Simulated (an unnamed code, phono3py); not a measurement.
# Heat carried by phonons in CeO2 (Fm-3m), part 2 of 4

How well does the lattice of CeO2 conduct heat?

Measurements to reproduce:
- thermal conductivity 10.8 W/m/K near room temperature (given in “Predicting the lattice thermal conductivity of solids by solving the Boltzmann transport equation: AFLOW - AAPL an automated, accurate and efficient framework”, 2017, arXiv:1611.05481)

unnamed code; DFT PBEsol, scalar-relativistic, plane waves, PAW.

So far. Step 2 (A first coarse run): The start is under -0.98 GPa at this level and looks like an insulator or semiconductor on this mesh. Step 4 (Tight relaxation): The residual pressure is -0.0013 GPa, small enough for phonons. The relaxed cell has a = 5.398 Å (conventional setting).

## Step 6: Third-order constants on small settings

A small supercell and a short cutoff cost little, and show how far such settings carry.

input.yaml reads:

```yaml
crystal:
  lattice:
    - [0.0, 2.6990173365, 2.6990173365]
    - [2.6990173365, 0.0, 2.6990173365]
    - [2.6990173365, 2.6990173365, 0.0]
  atoms:
    - { symbol: Ce, position: [0.0, 0.0, 0.0] }
    - { symbol: O, position: [0.25, 0.25, 0.25] }
    - { symbol: O, position: [0.75, 0.75, 0.75] }
kpoints:
  mp_grid: { grid: [6, 6, 6] }
hamiltonian:
  xc: pbesol
scf:
  occupations: { method: fixed }
output:
  eigenvalues: true
phonons:
  method: fd
  dielectric: true
  supercell: [2, 2, 2]
  temperatures: { t_max: 1000, t_step: 50 }
  qpath:
    path:
      - [[0.0, 0.0, 0.0], [0.5, 0.0, 0.5], [0.625, 0.25, 0.625]]
      - [[0.375, 0.375, 0.75], [0.0, 0.0, 0.0], [0.5, 0.5, 0.5], [0.5, 0.25, 0.75], [0.5, 0.0, 0.5]]
    npoints: 10
  third_order: { supercell: [2, 2, 2], pair_cutoff: 2.849 }
  lattice_thermal_conductivity:
    qmesh: [11, 11, 11]
    temperatures: [100.0, 150.0, 200.0, 300.0, 400.0, 500.0, 600.0, 800.0]
    isotope_mass_variance:
      - { species: Ce, variance: 2.25e-05 }
      - { species: O, variance: 3.359e-05 }
```

The run is started by

```console
dft run input.yaml --threads 16 --pin off --max-ram 30720MiB --backend cpu --events-out ev --progress --plain --runs-dir out
```

Numbers of over 12 decimals in the logs are rounded to 6 here.

What it wrote:

```text
Warning: phonons: the dynamical matrix that this run interpolates holds no multipole term above the dipole-dipole one, and a site of this crystal is no centre of inversion, so its interpolated transverse optical and acoustic branches and sound speeds can stay off near Gamma, and the density of states and the thermodynamics with them. What a run solves at a wave vector of phonons.qpoints, Gamma apart, where the deck admits one, is free of this, and under fd what a larger phonons.supercell samples
Warning: phonons.dielectric: true without phonons.rigid_motions: the static dielectric tensor ε⁰ will be withheld (ε∞, Z* and the rows of modes are given); for a crystal or a slab, whose only rigid motions are the translations, set phonons.rigid_motions: translations
[...]
Crystal: 24 atoms, lattice volume = 314.584 Å³
Basis set: ecut = 420 eV, 6183 PW (Γ), exchange–correlation on 108×108×108 points (8 copies of the dense FFT grid, shifted against one another)
Bands: 120, of which v1, the nominal top of the filled ones, is band 96 counted from 1 (95 counted from 0)
Symmetry: 384 space group operations
k-points: 4 of 27
[...]
SCF iter   1: F=—  HF=-60895.399358 eV  |F-HF|=—  |Δ(HF+E_count)|=         —  Δρ=9.88e-9  dr2=3.07e-13  ethr=1.00e-12  ⟨swp⟩=3.0  Hψ=1257  notcnv=0
[...]
SCF iter   2: F=-60895.399358 eV  HF=-60895.399358 eV  |F-HF|=3.64e-11  |Δ(HF+E_count)|=  2.91e-11  Δρ=1.08e-8  dr2=3.59e-13  ethr=1.00e-12  ⟨swp⟩=3.8  Hψ=1276  notcnv=0
SCF 1 converged in 2 iterations: F = -60895.399358 eV  dr2 = 3.59e-13
[...]
Crystal: 3 atoms, lattice volume = 39.323 Å³
Basis set: ecut = 420 eV, 749 PW (Γ), exchange–correlation on 54×54×54 points (8 copies of the dense FFT grid, shifted against one another)
Bands: 16, of which v1, the nominal top of the filled ones, is band 12 counted from 1 (11 counted from 0)
Symmetry: 48 space group operations
k-points: 30 of 216 (irreducible under 8 space group operations, time reversal used)
[...]
SCF iter   1: F=—  HF=-7611.924920 eV  |F-HF|=—  |Δ(HF+E_count)|=         —  Δρ=7.73e-8  dr2=1.03e-12  ethr=2.29e-9  ⟨swp⟩=4.2  Hψ=3947  notcnv=0  defer=31
eigensolver tolerance schedule: the retry pair's looser diagonalisation over-reported the residual by 534742.67 of it (diagonalisation noise at 0.65 of the residual, at the tolerance the schedule requests for it); recorded, not acted on — ethr = c·dr2/N_el stays at c = 1.0e-1
[...]
SCF iter   2: F=-7611.924920 eV  HF=-7611.924920 eV  |F-HF|=1.09e-11  |Δ(HF+E_count)|=  3.19e-10  Δρ=1.53e-7  dr2=9.88e-12  ethr=1.00e-12  ⟨swp⟩=7.2  Hψ=2255  notcnv=0
SCF 2 converged in 2 iterations: F = -7611.924920 eV  dr2 = 9.88e-12
[...]
NSCF: frozen V_eff on 2 k-points
DFPT response loops at Γ: preconditioner auto → none (the input reference at scf.mixing.eps_inf says where Resta's filter doesn't serve); β = 0.50; Broyden in place of MSR1
Symmetry: 8 space group operations
k-points: 6 of 27 (time reversal used)
[...]
SCF iter  12: F=-60895.399311 eV  HF=-60895.399311 eV  |F-HF|=2.18e-11  |Δ(HF+E_count)|=  2.18e-11  Δρ=2.98e-8  dr2=3.67e-12  ethr=1.00e-12  ⟨swp⟩=6.2  Hψ=3948  notcnv=0
SCF 3 converged in 12 iterations: F = -60895.399311 eV  dr2 = 3.67e-12
Symmetry: 4 space group operations
k-points: 8 of 27 (time reversal used)
[...]
SCF iter  11: F=-60895.399332 eV  HF=-60895.399332 eV  |F-HF|=2.18e-11  |Δ(HF+E_count)|=  7.28e-12  Δρ=3.33e-8  dr2=3.29e-12  ethr=1.00e-12  ⟨swp⟩=5.4  Hψ=4775  notcnv=0
SCF 4 converged in 11 iterations: F = -60895.399332 eV  dr2 = 3.29e-12
[...]
SCF iter   3: F=-60895.399358 eV  HF=-60895.399358 eV  |F-HF|=6.55e-11  |Δ(HF+E_count)|=  4.37e-10  Δρ=3.31e-7  dr2=1.92e-10  ethr=1.00e-12  ⟨swp⟩=3.2  Hψ=1716  notcnv=0
SCF 5 converged in 3 iterations: F = -60895.399358 eV  dr2 = 1.92e-10
[...]
SCF iter  13: F=-60895.392606 eV  HF=-60895.392606 eV  |F-HF|=0.00e0  |Δ(HF+E_count)|=  3.20e-10  Δρ=2.18e-7  dr2=1.94e-10  ethr=1.00e-12  ⟨swp⟩=5.0  Hψ=2546  notcnv=0
SCF 6 converged in 13 iterations: F = -60895.392606 eV  dr2 = 1.94e-10
[...]
SCF iter  14: F=-60895.372341 eV  HF=-60895.372341 eV  |F-HF|=1.82e-10  |Δ(HF+E_count)|=  1.16e-10  Δρ=3.65e-7  dr2=5.29e-10  ethr=1.00e-12  ⟨swp⟩=5.3  Hψ=2665  notcnv=0
SCF 7 converged in 14 iterations: F = -60895.372341 eV  dr2 = 5.29e-10
[...]
SCF iter  14: F=-60895.385837 eV  HF=-60895.385837 eV  |F-HF|=9.46e-11  |Δ(HF+E_count)|=  3.64e-11  Δρ=3.05e-7  dr2=3.00e-10  ethr=1.00e-12  ⟨swp⟩=5.1  Hψ=3528  notcnv=0
SCF 8 converged in 14 iterations: F = -60895.385837 eV  dr2 = 3.00e-10
Symmetry: 2 space group operations
k-points: 10 of 27 (time reversal used)
[...]
SCF 9 converged in 13 iterations: F = -60895.389780 eV  dr2 = 3.67e-10
Symmetry: 1 space group operations
k-points: 14 of 27 (time reversal used)
[...]
SCF 10 converged in 13 iterations: F = -60895.388546 eV  dr2 = 3.36e-10
[...]
SCF 11 converged in 13 iterations: F = -60895.388887 eV  dr2 = 2.38e-10
[...]
SCF 12 converged in 13 iterations: F = -60895.387653 eV  dr2 = 2.26e-10
[...]
SCF 13 converged in 13 iterations: F = -60895.389779 eV  dr2 = 2.54e-10
[...]
SCF 14 converged in 13 iterations: F = -60895.388566 eV  dr2 = 2.71e-10
[...]
SCF 15 converged in 13 iterations: F = -60895.389105 eV  dr2 = 3.84e-10
[...]
SCF 16 converged in 13 iterations: F = -60895.387897 eV  dr2 = 4.48e-10
[...]
SCF 17 converged in 11 iterations: F = -60895.395530 eV  dr2 = 4.84e-10
[...]
SCF 18 converged in 13 iterations: F = -60895.388546 eV  dr2 = 3.39e-10
[...]
SCF 19 converged in 13 iterations: F = -60895.389105 eV  dr2 = 4.04e-10
[...]
SCF 20 converged in 13 iterations: F = -60895.387897 eV  dr2 = 4.62e-10
[...]
SCF 21 converged in 13 iterations: F = -60895.384034 eV  dr2 = 1.64e-10
[...]
SCF 31 converged in 11 iterations: F = -60895.391430 eV  dr2 = 8.07e-10
[...]
SCF iter  11: F=-60895.391445 eV  HF=-60895.391445 eV  |F-HF|=5.09e-10  |Δ(HF+E_count)|=  6.55e-10  Δρ=5.33e-7  dr2=7.31e-10  ethr=1.00e-12  ⟨swp⟩=4.0  Hψ=7836  notcnv=0
SCF 32 converged in 11 iterations: F = -60895.391445 eV  dr2 = 7.31e-10
[...]
SCF iter  12: F=-60895.394018 eV  HF=-60895.394018 eV  |F-HF|=2.55e-10  |Δ(HF+E_count)|=  1.24e-10  Δρ=3.31e-7  dr2=4.66e-10  ethr=1.00e-12  ⟨swp⟩=4.8  Hψ=3146  notcnv=0
SCF 33 converged in 12 iterations: F = -60895.394018 eV  dr2 = 4.66e-10
[...]
SCF iter  11: F=-60895.391683 eV  HF=-60895.391683 eV  |F-HF|=5.89e-10  |Δ(HF+E_count)|=  8.00e-11  Δρ=5.80e-7  dr2=9.68e-10  ethr=1.00e-12  ⟨swp⟩=4.0  Hψ=7301  notcnv=0
SCF 34 converged in 11 iterations: F = -60895.391683 eV  dr2 = 9.68e-10
k-points: 8 of 27
[...]
SCF iter  11: F=-60895.389524 eV  HF=-60895.389524 eV  |F-HF|=7.57e-10  |Δ(HF+E_count)|=  2.62e-10  Δρ=5.58e-7  dr2=9.46e-10  ethr=1.00e-12  ⟨swp⟩=3.8  Hψ=4152  notcnv=0
SCF 35 converged in 11 iterations: F = -60895.389524 eV  dr2 = 9.46e-10
[...]
SCF iter  12: F=-60895.394018 eV  HF=-60895.394018 eV  |F-HF|=2.26e-10  |Δ(HF+E_count)|=  1.75e-10  Δρ=3.15e-7  dr2=4.18e-10  ethr=1.00e-12  ⟨swp⟩=4.6  Hψ=3140  notcnv=0
SCF 36 converged in 12 iterations: F = -60895.394018 eV  dr2 = 4.18e-10
[...]
SCF iter  11: F=-60895.391721 eV  HF=-60895.391721 eV  |F-HF|=5.68e-10  |Δ(HF+E_count)|=  2.55e-10  Δρ=5.75e-7  dr2=9.52e-10  ethr=1.00e-12  ⟨swp⟩=3.9  Hψ=7665  notcnv=0
SCF 37 converged in 11 iterations: F = -60895.391721 eV  dr2 = 9.52e-10
[...]
SCF iter  11: F=-60895.389234 eV  HF=-60895.389234 eV  |F-HF|=6.40e-10  |Δ(HF+E_count)|=  1.31e-10  Δρ=5.36e-7  dr2=8.59e-10  ethr=1.00e-12  ⟨swp⟩=4.0  Hψ=4163  notcnv=0
SCF 38 converged in 11 iterations: F = -60895.389234 eV  dr2 = 8.59e-10
SCF converged after 2 iterations
Free energy (F): -60895.399358 eV
[...]
Internal energy: -60895.399358 eV  (E = F + TS)
E sigma→0 (E₀):  -60895.399358 eV
Fermi energy:    11.063708 eV
[...]
--- Band table (eV) ---
  k-point 0: bands = [... 92 lower, 10.5356, 10.5390, 10.5390, 10.5390, 13.1762, 13.1762, 13.1762, 13.1762, ... 20 higher]
  k-point 1: bands = [... 92 lower, 10.7583, 10.8174, 10.8174, 10.8174, 13.2381, 13.2381, 13.2381, 13.2879, ... 20 higher]
  k-point 2: bands = [... 92 lower, 11.0390, 11.0390, 11.0390, 11.0390, 13.2684, 13.2721, 13.2721, 13.2776, ... 20 higher]
  k-point 3: bands = [... 92 lower, 10.9455, 11.0543, 11.0637, 11.0637, 13.2417, 13.2417, 13.2472, 13.2855, ... 20 higher]
--- Phonons: 2 displaced members + reference (amplitude 0.0025 Å, Σ member SCF iterations 23) ---
  symmetry images taken by strict's conditions (phonons.symmetry_images: auto; settled by no image being taken that strict refuses)
  ASR residual: 4.094e-4 → 0.000e0 eV/Å²; symmetrization residual: 6.861e-5 eV/Å²
  largest component of a force at the reference: 2.8e-18 eV/Å
  ASR residual per site (eV/Å²): 3.81e-4 4.09e-4 4.09e-4
  Γ frequencies (cm⁻¹): 0.00 0.00 0.00 276.87 276.87 276.87 434.48 434.48 434.48
  Unit cell's response to a homogeneous field, on a k mesh of 6×6×6: 1 representative field direction (Σ response iterations 8)
  ε∞ (high-frequency dielectric tensor):
        7.752413    -0.000000     0.000000
        0.000000     7.752413     0.000000
       -0.000000     0.000000     7.752413
  ε⁰ (static dielectric tensor): not given — the deck does not say what the cell's rigid motions are, and on a molecule in a box or a wire the rigid rotations would enter the sum over the modes at Γ. For a crystal or a slab, whose only rigid motions are the translations, set phonons.rigid_motions: translations.
  Born effective charges Z* (e; rows j = field, columns β = displacement):
    site 0:
         5.76612    0.00000    0.00000
        -0.00000    5.76612    0.00000
         0.00000   -0.00000    5.76612
    site 1:
        -2.88306   -0.00000   -0.00000
         0.00000   -2.88306   -0.00000
         0.00000    0.00000   -2.88306
    site 2:
        -2.88306   -0.00000   -0.00000
         0.00000   -2.88306   -0.00000
         0.00000    0.00000   -2.88306
  Z* charge neutrality: 3.790e-5 e pre-enforcement
  k-mesh period / interband length: 22.9 Å / 1.04 Å = 22.04 at k = (0.3333, 0.1667, -0.5000), direct gap 2.222 eV — 14 or more, which is no proof of convergence
  optical modes at Γ without the LO–TO term, one row a degenerate level:
      ω (cm⁻¹)  modes    IR ((D/Å)²/amu)
        276.87      3            88.3398
        434.48      3             0.0000
  optical modes at Γ + LO–TO along q̂ = [1.0000, 0.0000, 0.0000]:
      ω (cm⁻¹)  modes    IR ((D/Å)²/amu)
        276.87      2            58.8932
        434.48      3             0.0000
        531.68      1            29.4466
  optical modes at Γ + LO–TO along q̂ = [0.0000, 1.0000, 0.0000]:
      ω (cm⁻¹)  modes    IR ((D/Å)²/amu)
        276.87      2            58.8932
        434.48      3             0.0000
        531.68      1            29.4466
  optical modes at Γ + LO–TO along q̂ = [0.0000, 0.0000, 1.0000]:
      ω (cm⁻¹)  modes    IR ((D/Å)²/amu)
        276.87      2            58.8932
        434.48      3             0.0000
        531.68      1            29.4466
  density of states and harmonic sums: on the 20×20×20 q-mesh, interpolated from the force constants of a 2×2×2 supercell (with the dipole–dipole term)
  largest difference from the sums on the solved wave vectors: F 5.25e-2 eV, S 8.52e-5 and C_V 3.19e-5 eV/K
  zero-point energy: 0.167648 eV/cell   skipped modes (ω ≤ 0): 3   left out of the sums: 4.17e-5 of the cell's modes: C_V's classical limit lies that fraction below 3 k_B per atom; for a crystal, a wire or a layer, F and S can be off by more, and a phonons.interpolated_qmesh denser along its periods is the remedy for the sampling
--- Third-order force constants: 33 member SCFs in a 2×2×2 supercell (pair cutoff 2.849 Å, amplitude 0.03 Å, SCF threshold 1.00e-9 eV, Σ member SCF iterations 406) ---
[...]
159 force-constant blocks with the first atom in the home cell, fitted with 21 parameters over 6 symmetry orbits; no atom triplet left out
  sum-rule residual: 3.077e0 → 2.234e-14 eV/Å³; symmetrization residual: 7.672e-3 eV/Å³; largest sum-rule correction relative to its orbit: 2.860e-1, on the orbit of the block of home site 0 with site 2 of cell (-1, -1, -1) and site 2 of cell (-1, -1, -1), whose norm before the correction was 1.790e1 eV/Å³
--- Lattice thermal conductivity: 11×11×11 mesh (56 irreducible points), tetrahedron method ---
  three-phonon and isotope scattering only; four-phonon, boundary and, in a metal, phonon-electron scattering are left out
  each conductivity is what the modes' populations carry and what the coherences between them add
  conductivity (a third of the tensor's trace), W/(m K), in the relaxation-time approximation and from the full solution:
       T (K)   relaxation time   full solution  iterations             ending  least Ritz value
      100.00           59.5093         59.3987           7          converged          7.493e-1
      150.00           32.8575         32.9980           7          converged          7.660e-1
      200.00           23.3426         23.5707           6          converged          7.747e-1
      300.00           15.2340         15.4674           6          converged          7.820e-1
      400.00           11.4760         11.6769           6          converged          7.850e-1
      500.00            9.2743          9.4453           6          converged          7.864e-1
      600.00            7.8218          7.9692           6          converged          7.872e-1
      800.00            6.0192          6.1335           6          converged          7.879e-1
```

Run time: 5 min. Hardware: 16 threads of Arm Neoverse N1, shared host; peak memory 3 GiB.

This step gave:

* lowest frequency on the path: 0 cm⁻¹
* zero-point energy: 0.1676 eV/cell
* point group: m-3m
* highest frequency: 572.5 cm⁻¹
* Debye temperature from the second moment: 613 K
* κ at 300 K (relaxation time): 15.23 W/m/K
* κ at 300 K (full solution): 15.47 W/m/K
* dipole term: run
* mean free path at half of κ: 12.7 nm
* share of κ above the three lowest branches: 0.29
* third-order blocks: 159
* periodic aliases dropped: 0
* largest relative sum-rule correction: 0.2860
* displaced cells, third order: 33

W/m/K. Kappa, by row:

```
T (K)  RTA xx  RTA yy  RTA zz  full xx  full yy  full zz  coherence part xx  coherence part yy  coherence part zz     ending  iterations  least Ritz value
  100   59.51   59.51   59.51     59.4     59.4     59.4            0.09099            0.09099            0.09099  converged           7             0.749
  150   32.86   32.86   32.86       33       33       33             0.1326             0.1326             0.1326  converged           7             0.766
  200   23.34   23.34   23.34    23.57    23.57    23.57             0.1833             0.1833             0.1833  converged           6             0.775
  300   15.23   15.23   15.23    15.47    15.47    15.47             0.2721             0.2721             0.2721  converged           6             0.782
  400   11.48   11.48   11.48    11.68    11.68    11.68              0.337              0.337              0.337  converged           6             0.785
  500   9.274   9.274   9.274    9.445    9.445    9.445             0.3851             0.3851             0.3851  converged           6             0.786
  600   7.822   7.822   7.822    7.969    7.969    7.969             0.4219             0.4219             0.4219  converged           6             0.787
  800   6.019   6.019   6.019    6.133    6.133    6.133             0.4735             0.4735             0.4735  converged           6             0.788
```

This rung gives 15.2 W/(m K) at 300 K by relaxation time, but with 24 atoms, 2 neighbour distances inside the cutoff and a 11×11×11 mesh it is a test, not the conductivity of the crystal.

(Part 2 of 4 ends here.)

[Logs are printed without paths, hosts, clocks, repeated set-up lines and the standing remarks that a program may print on its own settings, such as how far it seeks lower states.]

[Hosts, paths, dates, database ids (printed as entryN), source tags and the programs' standing remarks are cut or masked in the printed files.]

[A step with changed settings may run another functional than the one named; its input shows which.]
